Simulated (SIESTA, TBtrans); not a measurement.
## Green-function transport: 1,2-ethanedithiolate between adatoms on two Au(111) faces, 3 x 3 cell, first of a series

The experiment to be met: the medium class of break-junction conductances of alkanedithiols on gold decays with β = 0.94 ± 0.05 per methylene group (Charge transport in single Au|alkanedithiol|Au junctions (2008), arXiv 0802.2407). Aim: the trend of the conductance over a series that starts from 1,2-ethanedithiolate between adatoms on two Au(111) faces, 3 x 3 cell. The current runs along the third cell vector; the first and last atoms are layers of the leads.

Method: PBE, numerical atomic orbitals (DZP, SZP on the leads), PseudoDojo norm-conserving files converted to PSML; Green functions with half-infinite leads, in the first sound run; inputs show where later runs differ, in SIESTA 5.4.2 and TBtrans 5.4.2.

Most raw output is cut from this account.

## (1) The starting structure

The cell holds 82 atoms: 74 Au, 2 S, 4 H and 2 C. Its edges and angles: a = 8.846 Å, b = 8.846 Å, c = 28.529 Å, α = 90.0°, β = 90.0°, γ = 60.0°. Regions: left electrode layer, 27 atoms (27 Au); scattering region, 28 atoms (20 Au, 2 S, 4 H and 2 C); right electrode layer, 27 atoms (27 Au). The structure's axis is c.

## (2) The electrode

First the electrode alone: a periodic run of one principal layer, saved for the self-energies. Its Fermi level is the reference for all that follows.

Input file ELEC.fdf:

```
SystemLabel ELEC
NumberOfAtoms 27
NumberOfSpecies 4
%block ChemicalSpeciesLabel
  1 79 Au
  2 16 S
  3 1 H
  4 6 C
%endblock ChemicalSpeciesLabel
LatticeConstant 1.0 Ang
%block LatticeVectors
  8.845906 0.000000 0.000000
  4.422953 7.660779 0.000000
  0.000000 0.000000 7.222652
%endblock LatticeVectors
AtomicCoordinatesFormat Ang
%block AtomicCoordinatesAndAtomicSpecies
  0.000000 0.000000 1.203775 1
  1.474318 2.553593 1.203775 1
  2.948635 5.107186 1.203775 1
  2.948635 0.000000 1.203775 1
  4.422953 2.553593 1.203775 1
  5.897271 5.107186 1.203775 1
  5.897271 0.000000 1.203775 1
  7.371588 2.553593 1.203775 1
  8.845906 5.107186 1.203775 1
  1.474318 0.851198 3.611326 1
  2.948635 3.404791 3.611326 1
  4.422953 5.958384 3.611326 1
  4.422953 0.851198 3.611326 1
  5.897271 3.404791 3.611326 1
  7.371588 5.958384 3.611326 1
  7.371588 0.851198 3.611326 1
  8.845906 3.404791 3.611326 1
  10.320223 5.958384 3.611326 1
  2.948635 1.702395 6.018877 1
  4.422953 4.255988 6.018877 1
  5.897271 6.809581 6.018877 1
  5.897271 1.702395 6.018877 1
  7.371588 4.255988 6.018877 1
  8.845906 6.809581 6.018877 1
  8.845906 1.702395 6.018877 1
  10.320223 4.255988 6.018877 1
  11.794541 6.809581 6.018877 1
%endblock AtomicCoordinatesAndAtomicSpecies
XC.Functional GGA
XC.Authors PBE
PAO.BasisSize DZP
PAO.EnergyShift 0.01 Ry
PAO.SplitNorm 0.15
Mesh.Cutoff 300 Ry
ElectronicTemperature 300 K
Spin non-polarized
MaxSCFIterations 200
SCF.MustConverge true
SCF.DM.Tolerance 0.0001
SCF.H.Tolerance 0.001 eV
SCF.Mixer.Method Pulay
SCF.Mixer.Weight 0.05
SCF.Mixer.History 10
WriteMullikenPop 1
%block PAO.BasisSizes
  Au SZP
%endblock PAO.BasisSizes
%block kgrid.MonkhorstPack
  4 0 0 0.0
  0 4 0 0.0
  0 0 14 0.0
%endblock kgrid.MonkhorstPack
Diag.ParallelOverK true
TS.HS.Save true
TS.DE.Save true
```

On the command line:

```console
$ OMP_NUM_THREADS=1 mpirun -n 8 siesta ELEC.fdf > s0.lead.out
```

The job ended after 75 s (8 MPI ranks of Arm Neoverse N1, shared host; peak memory 1.7 GiB).

Numbers from this step:

* free energy: -108837.1676 eV
* Fermi energy: -1.527 eV
* orbitals: 351
* largest coupling past the next principal layer: 0 eV

SIESTA lists orbital radii in bohr. The longest on the lead's atoms, 6.13 bohr, is 3.24 Å, so two such orbitals overlap up to 6.49 Å; the nearest atoms of layers two apart are 9.78 Å apart. The projectors of the pseudopotentials let the Hamiltonian reach a little farther than the overlap.

A principal layer may touch only the next one. The stored Hamiltonian has no element past the next layer.

## (3) Self-consistent junction, 0 V, 82 atoms, case carbon atoms 2

This step: PBE, numerical atomic orbitals (DZP, SZP on the leads), PseudoDojo norm-conserving files converted to PSML; periodic run of the junction (SIESTA 5.4.2).

The junction runs as a periodic cell, and its Hamiltonian is saved for the transmission.

Input file DEV.fdf:

```
SystemLabel DEV
NumberOfAtoms 82
NumberOfSpecies 4
%block ChemicalSpeciesLabel
  1 79 Au
  2 16 S
  3 1 H
  4 6 C
%endblock ChemicalSpeciesLabel
LatticeConstant 1.0 Ang
%block LatticeVectors
  8.845906 0.000000 0.000000
  4.422953 7.660779 0.000000
  0.000000 0.000000 28.528695
%endblock LatticeVectors
AtomicCoordinatesFormat Ang
%block AtomicCoordinatesAndAtomicSpecies
  0.000000 0.000000 1.203775 1
  1.474318 2.553593 1.203775 1
  2.948635 5.107186 1.203775 1
  2.948635 0.000000 1.203775 1
  4.422953 2.553593 1.203775 1
  5.897271 5.107186 1.203775 1
  5.897271 0.000000 1.203775 1
  7.371588 2.553593 1.203775 1
  8.845906 5.107186 1.203775 1
  1.474318 0.851198 3.611326 1
  2.948635 3.404791 3.611326 1
  4.422953 5.958384 3.611326 1
  4.422953 0.851198 3.611326 1
  5.897271 3.404791 3.611326 1
  7.371588 5.958384 3.611326 1
  7.371588 0.851198 3.611326 1
  8.845906 3.404791 3.611326 1
  10.320223 5.958384 3.611326 1
  2.948635 1.702395 6.018877 1
  4.422953 4.255988 6.018877 1
  5.897271 6.809581 6.018877 1
  5.897271 1.702395 6.018877 1
  7.371588 4.255988 6.018877 1
  8.845906 6.809581 6.018877 1
  8.845906 1.702395 6.018877 1
  10.320223 4.255988 6.018877 1
  11.794541 6.809581 6.018877 1
  4.422953 2.553593 8.185672 1
  3.084677 2.717365 10.110410 2
  5.756702 3.111556 11.321756 3
  4.256801 1.083949 11.414093 3
  3.867548 2.085161 11.626742 4
  4.978354 3.022019 12.086850 4
  4.589100 4.023231 12.299500 3
  3.089200 1.995625 12.391835 3
  5.761225 2.389814 13.603181 2
  4.422953 2.553593 15.527921 1
  1.474318 0.851198 17.694717 1
  2.948635 3.404791 17.694717 1
  4.422953 5.958384 17.694717 1
  4.422953 0.851198 17.694717 1
  5.897271 3.404791 17.694717 1
  7.371588 5.958384 17.694717 1
  7.371588 0.851198 17.694717 1
  8.845906 3.404791 17.694717 1
  10.320223 5.958384 17.694717 1
  2.948635 1.702395 20.102268 1
  4.422953 4.255988 20.102268 1
  5.897271 6.809581 20.102268 1
  5.897271 1.702395 20.102268 1
  7.371588 4.255988 20.102268 1
  8.845906 6.809581 20.102268 1
  8.845906 1.702395 20.102268 1
  10.320223 4.255988 20.102268 1
  11.794541 6.809581 20.102268 1
  0.000000 0.000000 22.509818 1
  1.474318 2.553593 22.509818 1
  2.948635 5.107186 22.509818 1
  2.948635 0.000000 22.509818 1
  4.422953 2.553593 22.509818 1
  5.897271 5.107186 22.509818 1
  5.897271 0.000000 22.509818 1
  7.371588 2.553593 22.509818 1
  8.845906 5.107186 22.509818 1
  1.474318 0.851198 24.917369 1
  2.948635 3.404791 24.917369 1
  4.422953 5.958384 24.917369 1
  4.422953 0.851198 24.917369 1
  5.897271 3.404791 24.917369 1
  7.371588 5.958384 24.917369 1
  7.371588 0.851198 24.917369 1
  8.845906 3.404791 24.917369 1
  10.320223 5.958384 24.917369 1
  2.948635 1.702395 27.324919 1
  4.422953 4.255988 27.324919 1
  5.897271 6.809581 27.324919 1
  5.897271 1.702395 27.324919 1
  7.371588 4.255988 27.324919 1
  8.845906 6.809581 27.324919 1
  8.845906 1.702395 27.324919 1
  10.320223 4.255988 27.324919 1
  11.794541 6.809581 27.324919 1
%endblock AtomicCoordinatesAndAtomicSpecies
XC.Functional GGA
XC.Authors PBE
PAO.BasisSize DZP
PAO.EnergyShift 0.01 Ry
PAO.SplitNorm 0.15
Mesh.Cutoff 300 Ry
ElectronicTemperature 300 K
Spin non-polarized
MaxSCFIterations 200
SCF.MustConverge true
SCF.DM.Tolerance 0.0001
SCF.H.Tolerance 0.001 eV
SCF.Mixer.Method Pulay
SCF.Mixer.Weight 0.05
SCF.Mixer.History 10
WriteMullikenPop 1
%block PAO.BasisSizes
  Au SZP
%endblock PAO.BasisSizes
%block kgrid.MonkhorstPack
  4 0 0 0.0
  0 4 0 0.0
  0 0 2 0.0
%endblock kgrid.MonkhorstPack
%block TS.Elecs
  Left
  Right
%endblock TS.Elecs
%block TS.Elec.Left
  HS ELEC.TSHS
  chemical-potential Left
  semi-inf-direction -A3
  electrode-position 1
  bulk false
  Eta 0.0001 eV
  Out-of-core true
  tbt.Out-of-core false
%endblock TS.Elec.Left
%block TS.Elec.Right
  HS ELEC.TSHS
  chemical-potential Right
  semi-inf-direction +A3
  electrode-position end -1
  bulk false
  Eta 0.0001 eV
  Out-of-core true
  tbt.Out-of-core false
%endblock TS.Elec.Right
%block TS.ChemPots
  Left
  Right
%endblock TS.ChemPots
%block TS.ChemPot.Left
  mu V/2
  contour.eq
    begin
      C-Left
      T-Left
    end
%endblock TS.ChemPot.Left
%block TS.Contour.C-Left
  part circle
  from -130.0 eV + V/2 to -10 kT + V/2
  points 40
  method g-legendre
%endblock TS.Contour.C-Left
%block TS.Contour.T-Left
  part tail
  from prev to inf
  points 10
  method g-fermi
%endblock TS.Contour.T-Left
%block TS.ChemPot.Right
  mu -V/2
  contour.eq
    begin
      C-Right
      T-Right
    end
%endblock TS.ChemPot.Right
%block TS.Contour.C-Right
  part circle
  from -130.0 eV - V/2 to -10 kT - V/2
  points 40
  method g-legendre
%endblock TS.Contour.C-Right
%block TS.Contour.T-Right
  part tail
  from prev to inf
  points 10
  method g-fermi
%endblock TS.Contour.T-Right
TS.Elecs.Neglect.Principal true
TS.Contours.Eq.Pole 2.5 eV
%block TS.Contours.nEq
  neq
%endblock TS.Contours.nEq
%block TS.Contour.nEq.neq
  part line
  from -|V|/2 - 5 kT to |V|/2 + 5 kT
  delta 0.02 eV
  method mid-rule
%endblock TS.Contour.nEq.neq
SaveElectrostaticPotential true
DM.UseSaveDM true
SolutionMethod diagon
TS.HS.Save true
```

On the command line:

```console
$ OMP_NUM_THREADS=1 mpirun -n 8 siesta DEV.fdf > s0.scf0.out
```

The job ended after 23 min (8 MPI ranks; peak memory 2.1 GiB).

Numbers from this step:

```
free energy  : -299272.1447 eV
Fermi energy : -2.472 eV
orbitals     : 1034
```

This run is periodic; the leads' self-energies come in only at the next step. The largest force on an atom between the electrode layers is 1.2 eV/Å, so this geometry lies well off its minimum at this level.

## (4) Transmission at zero bias, 82 atoms, case carbon atoms 2

This step: PBE, numerical atomic orbitals (DZP, SZP on the leads), PseudoDojo norm-conserving files converted to PSML; Hamiltonian of the periodic cell between leads' self-energies (TBtrans 5.4.2).

With the Hamiltonian fixed, the transmission follows on an energy grid along the real axis; no further self-consistency is needed.

Input file TBT.fdf:

```
TS.Voltage 0 eV
TBT.HS DEV.TSHS
%block TBT.k
  4 0 0 0.0
  0 4 0 0.0
  0 0 1 0.0
%endblock TBT.k
%block TBT.Contour.line
  from -1.02 eV to 1.02 eV
  delta 0.04 eV
  method mid-rule
%endblock TBT.Contour.line
TBT.T.Bulk true
TBT.DOS.Gf true
TBT.T.Eig 3
TBT.Elecs.Eta 0.0001 eV
%include DEV.fdf
```

On the command line:

```console
$ OMP_NUM_THREADS=1 mpirun -n 8 tbtrans TBT.fdf > s0.tbt0.out
```

It took 8.2 min on 8 MPI ranks; peak memory 0.79 GiB.

Numbers from this step:

```
transmission at the Fermi level : 0.05624
open channels of the lead       : 7.685
conductance                     : 0.07367 G₀
thermopower                     : 99.16 μV/K
```

One spin. Table of transmission by energy, zero at the Fermi level:

```tsv
energy (eV)	transmission
-1.000	0.107
-0.960	0.106
-0.880	0.0974
-0.840	0.0917
-0.800	0.0864
-0.720	0.0792
-0.680	0.0790
-0.640	0.0832
-0.560	0.118
-0.520	0.170
-0.440	0.580
-0.400	0.890
-0.360	0.937
-0.280	0.902
-0.240	0.986
-0.200	0.864
-0.120	0.287
-0.080	0.173
-0.040	0.102
0.000	0.0562
0.040	0.0381
0.080	0.0291
0.120	0.0235
0.200	0.0184
0.240	0.0187
0.280	0.0215
0.360	0.0511
0.400	0.0625
0.440	0.0275
0.520	0.00651
0.560	0.00543
0.640	0.00466
0.680	0.00444
0.720	0.00426
0.800	0.00397
0.840	0.00386
0.880	0.00376
0.960	0.00360
1.000	0.00355
```

At the mean Fermi level; k in fractions of b1, b2. Transmission by k:

```tsv
k1	k2	weight	t
-0.25	-9.19e-18	0.125	0.05897
0	0	0.0625	0.1123
0.5	1.84e-17	0.0625	0.05098
-0.25	0.25	0.125	0.05002
0	0.25	0.125	0.05616
0.25	0.25	0.125	0.06224
0.5	0.25	0.125	0.05152
-0.25	0.5	0.125	0.04702
0	0.5	0.0625	0.044
0.5	0.5	0.0625	0.04074
```

One spin. Table of open channels of the lead by energy, zero at the Fermi level:

```tsv
energy (eV)	open channels of the lead
-1.000	5.69
-0.920	5.69
-0.880	5.69
-0.800	5.69
-0.720	5.69
-0.640	5.81
-0.600	5.81
-0.520	5.81
-0.440	6.56
-0.360	6.56
-0.320	7.68
-0.240	7.68
-0.160	7.68
-0.120	7.68
-0.040	7.69
0.000	7.69
0.040	7.69
0.120	7.69
0.160	7.31
0.240	7.31
0.320	7.31
0.360	7.31
0.440	7.31
0.520	7.31
0.600	7.31
0.640	7.31
0.720	7.31
0.800	7.31
0.880	7.31
0.920	7.31
1.000	7.31
```

Table of eigenchannel transmission by energy, zero at the Fermi level:

```tsv
energy (eV)	channel 1	channel 2	channel 3
-1.000	0.0893	0.0172	1.0e-4
-0.920	0.0860	0.0162	1.2e-4
-0.800	0.0675	0.0187	1.7e-4
-0.720	0.0550	0.0241	2.1e-4
-0.600	0.0600	0.0342	3.1e-4
-0.520	0.140	0.0291	4.1e-4
-0.440	0.554	0.0250	5.5e-4
-0.320	0.860	0.0221	7.6e-4
-0.240	0.963	0.0219	8.6e-4
-0.160	0.525	0.0272	8.8e-4
-0.040	0.0855	0.0162	7.7e-4
0.000	0.0417	0.0139	7.2e-4
0.040	0.0251	0.0123	6.7e-4
0.160	0.0108	0.00780	5.5e-4
0.240	0.0126	0.00561	5.0e-4
0.320	0.0255	0.00401	4.4e-4
0.440	0.0249	0.00222	3.4e-4
0.520	0.00472	0.00156	2.3e-4
0.600	0.00349	0.00127	1.9e-4
0.720	0.00297	0.00111	1.8e-4
0.800	0.00274	0.00105	1.9e-4
0.920	0.00250	9.8e-4	1.9e-4
1.000	0.00241	9.5e-4	1.9e-4
```

The conductance is 0.0737 G0. That is a thermal mean; T at the Fermi level itself gives 0.0562 G0. The largest eigenchannels at the Fermi level pass 0.042, 0.014 and 7.2e-4 (means over the transverse mesh). The thermopower is positive, since T(E) falls through the Fermi level. By hand: With G0 = 2e²/h = 77.48 µS, G = 0.0737 × 77.48 µS = 5.71 µS, a resistance of 175 kΩ a cell. Mott's formula S = −(π²k²T/3e) d ln T/dE has the factor 7.33 µV/K × eV at 300 K; T(−0.05 eV) = 0.1202 and T(+0.05 eV) = 0.03586 give a slope of -12.1 per eV and S ≈ 88.6 µV/K, against 99.2 from the full integral.

## (5) The junction at zero bias, 85 atoms, case carbon atoms 3

This step: PBE, numerical atomic orbitals (DZP, SZP on the leads), PseudoDojo norm-conserving files converted to PSML; periodic run of the junction (SIESTA 5.4.2).

System of this step: 1,3-propanedithiolate between adatoms on two Au(111) faces, 3 x 3 cell. The cell holds 85 atoms: 74 Au, 2 S, 6 H and 3 C. Cell: a = 8.846 Å, b = 8.846 Å, c = 27.503 Å, α = 90.0°, β = 90.0°, γ = 60.0°. Regions: left electrode layer, 27 atoms (27 Au); scattering region, 31 atoms (20 Au, 2 S, 6 H and 3 C); right electrode layer, 27 atoms (27 Au). The structure's axis is c.

Changed here: carbon atoms 3.

DEV.fdf: that of step 3 with these lines changed.

```diff
@@ -1,3 +1,3 @@
 SystemLabel DEV
-NumberOfAtoms 82
+NumberOfAtoms 85
 NumberOfSpecies 4
@@ -13,3 +13,3 @@
   4.422953 7.660779 0.000000
-  0.000000 0.000000 28.528695
+  0.000000 0.000000 27.503101
 %endblock LatticeVectors
@@ -45,56 +45,59 @@
   4.422953 2.553593 8.185672 1
-  3.084677 2.717365 10.110410 2
-  5.756702 3.111556 11.321756 3
-  4.256801 1.083949 11.414093 3
-  3.867548 2.085161 11.626742 4
-  4.978354 3.022019 12.086850 4
-  4.589100 4.023231 12.299500 3
-  3.089200 1.995625 12.391835 3
-  5.761225 2.389814 13.603181 2
-  4.422953 2.553593 15.527921 1
-  1.474318 0.851198 17.694717 1
-  2.948635 3.404791 17.694717 1
-  4.422953 5.958384 17.694717 1
-  4.422953 0.851198 17.694717 1
-  5.897271 3.404791 17.694717 1
-  7.371588 5.958384 17.694717 1
-  7.371588 0.851198 17.694717 1
-  8.845906 3.404791 17.694717 1
-  10.320223 5.958384 17.694717 1
-  2.948635 1.702395 20.102268 1
-  4.422953 4.255988 20.102268 1
-  5.897271 6.809581 20.102268 1
-  5.897271 1.702395 20.102268 1
-  7.371588 4.255988 20.102268 1
-  8.845906 6.809581 20.102268 1
-  8.845906 1.702395 20.102268 1
-  10.320223 4.255988 20.102268 1
-  11.794541 6.809581 20.102268 1
-  0.000000 0.000000 22.509818 1
-  1.474318 2.553593 22.509818 1
-  2.948635 5.107186 22.509818 1
-  2.948635 0.000000 22.509818 1
-  4.422953 2.553593 22.509818 1
-  5.897271 5.107186 22.509818 1
-  5.897271 0.000000 22.509818 1
-  7.371588 2.553593 22.509818 1
-  8.845906 5.107186 22.509818 1
-  1.474318 0.851198 24.917369 1
-  2.948635 3.404791 24.917369 1
-  4.422953 5.958384 24.917369 1
-  4.422953 0.851198 24.917369 1
-  5.897271 3.404791 24.917369 1
-  7.371588 5.958384 24.917369 1
-  7.371588 0.851198 24.917369 1
-  8.845906 3.404791 24.917369 1
-  10.320223 5.958384 24.917369 1
-  2.948635 1.702395 27.324919 1
-  4.422953 4.255988 27.324919 1
-  5.897271 6.809581 27.324919 1
-  5.897271 1.702395 27.324919 1
-  7.371588 4.255988 27.324919 1
-  8.845906 6.809581 27.324919 1
-  8.845906 1.702395 27.324919 1
-  10.320223 4.255988 27.324919 1
-  11.794541 6.809581 27.324919 1
+  4.305068 4.865206 8.591642 2
+  6.194256 4.929006 10.066983 3
+  5.306570 6.462196 10.070750 3
+  5.194102 5.373473 10.090942 4
+  3.434395 5.376085 11.343997 3
+  4.324349 3.843577 11.343999 3
+  4.439832 4.935273 11.343999 4
+  5.194099 5.373474 12.597056 4
+  5.306566 6.462197 12.617249 3
+  6.194254 4.929008 12.621018 3
+  4.305063 4.865205 14.096355 2
+  4.422953 2.553593 14.502328 1
+  1.474318 0.851198 16.669123 1
+  2.948635 3.404791 16.669123 1
+  4.422953 5.958384 16.669123 1
+  4.422953 0.851198 16.669123 1
+  5.897271 3.404791 16.669123 1
+  7.371588 5.958384 16.669123 1
+  7.371588 0.851198 16.669123 1
+  8.845906 3.404791 16.669123 1
+  10.320223 5.958384 16.669123 1
+  2.948635 1.702395 19.076674 1
+  4.422953 4.255988 19.076674 1
+  5.897271 6.809581 19.076674 1
+  5.897271 1.702395 19.076674 1
+  7.371588 4.255988 19.076674 1
+  8.845906 6.809581 19.076674 1
+  8.845906 1.702395 19.076674 1
+  10.320223 4.255988 19.076674 1
+  11.794541 6.809581 19.076674 1
+  0.000000 0.000000 21.484224 1
+  1.474318 2.553593 21.484224 1
+  2.948635 5.107186 21.484224 1
+  2.948635 0.000000 21.484224 1
+  4.422953 2.553593 21.484224 1
+  5.897271 5.107186 21.484224 1
+  5.897271 0.000000 21.484224 1
+  7.371588 2.553593 21.484224 1
+  8.845906 5.107186 21.484224 1
+  1.474318 0.851198 23.891775 1
+  2.948635 3.404791 23.891775 1
+  4.422953 5.958384 23.891775 1
+  4.422953 0.851198 23.891775 1
+  5.897271 3.404791 23.891775 1
+  7.371588 5.958384 23.891775 1
+  7.371588 0.851198 23.891775 1
+  8.845906 3.404791 23.891775 1
+  10.320223 5.958384 23.891775 1
+  2.948635 1.702395 26.299326 1
+  4.422953 4.255988 26.299326 1
+  5.897271 6.809581 26.299326 1
+  5.897271 1.702395 26.299326 1
+  7.371588 4.255988 26.299326 1
+  8.845906 6.809581 26.299326 1
+  8.845906 1.702395 26.299326 1
+  10.320223 4.255988 26.299326 1
+  11.794541 6.809581 26.299326 1
 %endblock AtomicCoordinatesAndAtomicSpecies
```

On the command line:

```console
$ OMP_NUM_THREADS=1 mpirun -n 8 siesta DEV.fdf > s1.scf0.out
```

Wall time 15 min (8 MPI ranks); peak memory 2.1 GiB.

The largest force on an atom between the electrode layers is 1.0 eV/Å, so this geometry lies well off its minimum at this level.

## (6) Transmission at zero bias, 85 atoms, case carbon atoms 3

This step: PBE, numerical atomic orbitals (DZP, SZP on the leads), PseudoDojo norm-conserving files converted to PSML; Hamiltonian of the periodic cell between leads' self-energies (TBtrans 5.4.2).

TBT.fdf is that of step 4.

On the command line:

```console
$ OMP_NUM_THREADS=1 mpirun -n 8 tbtrans TBT.fdf > s1.tbt0.out
```

The job ended after 8.3 min (8 MPI ranks; peak memory 0.8 GiB).

One spin. Table of transmission by energy, zero at the Fermi level:

energy (eV), transmission and a bar:
```
   -1.000      0.711 ##############################
   -0.920      0.645 ###########################
   -0.800      0.474 ####################
   -0.720      0.356 ##############
   -0.600      0.216 ########
   -0.520      0.156 ######
   -0.440      0.114 ####
   -0.320      0.079 ##
   -0.240      0.067 ##
   -0.160      0.062 ##
   -0.040      0.054 #
    0.000      0.051 #
    0.040      0.048 #
    0.160      0.035 
    0.240      0.035 
    0.320      0.044 #
    0.400      0.049 #
    0.440      0.049 #
    0.520      0.045 #
    0.600      0.040 #
    0.720      0.034 
    0.800      0.031 
    0.920      0.028 
    1.000      0.027
```

The conductance is 0.0510 G0, 31 % under that of the case carbon atoms 2. The largest eigenchannels at the Fermi level pass 0.049 and 0.0023 (means over the transverse mesh). The thermopower is positive, since T(E) falls through the Fermi level. By hand: Mott's formula S = −(π²k²T/3e) d ln T/dE has the factor 7.33 µV/K × eV at 300 K; T(−0.05 eV) = 0.05502 and T(+0.05 eV) = 0.04698 give a slope of -1.58 per eV and S ≈ 11.6 µV/K, against 11.5 from the full integral.

(Part 1 of 2 ends here.)

[Logs are printed without paths, hosts, clocks, repeated set-up lines and the standing remarks that a program may print on its own settings, such as how far it seeks lower states.]

[Hosts, paths, dates, database ids (printed as entryN), source tags and the programs' standing remarks are cut or masked in the printed files.]
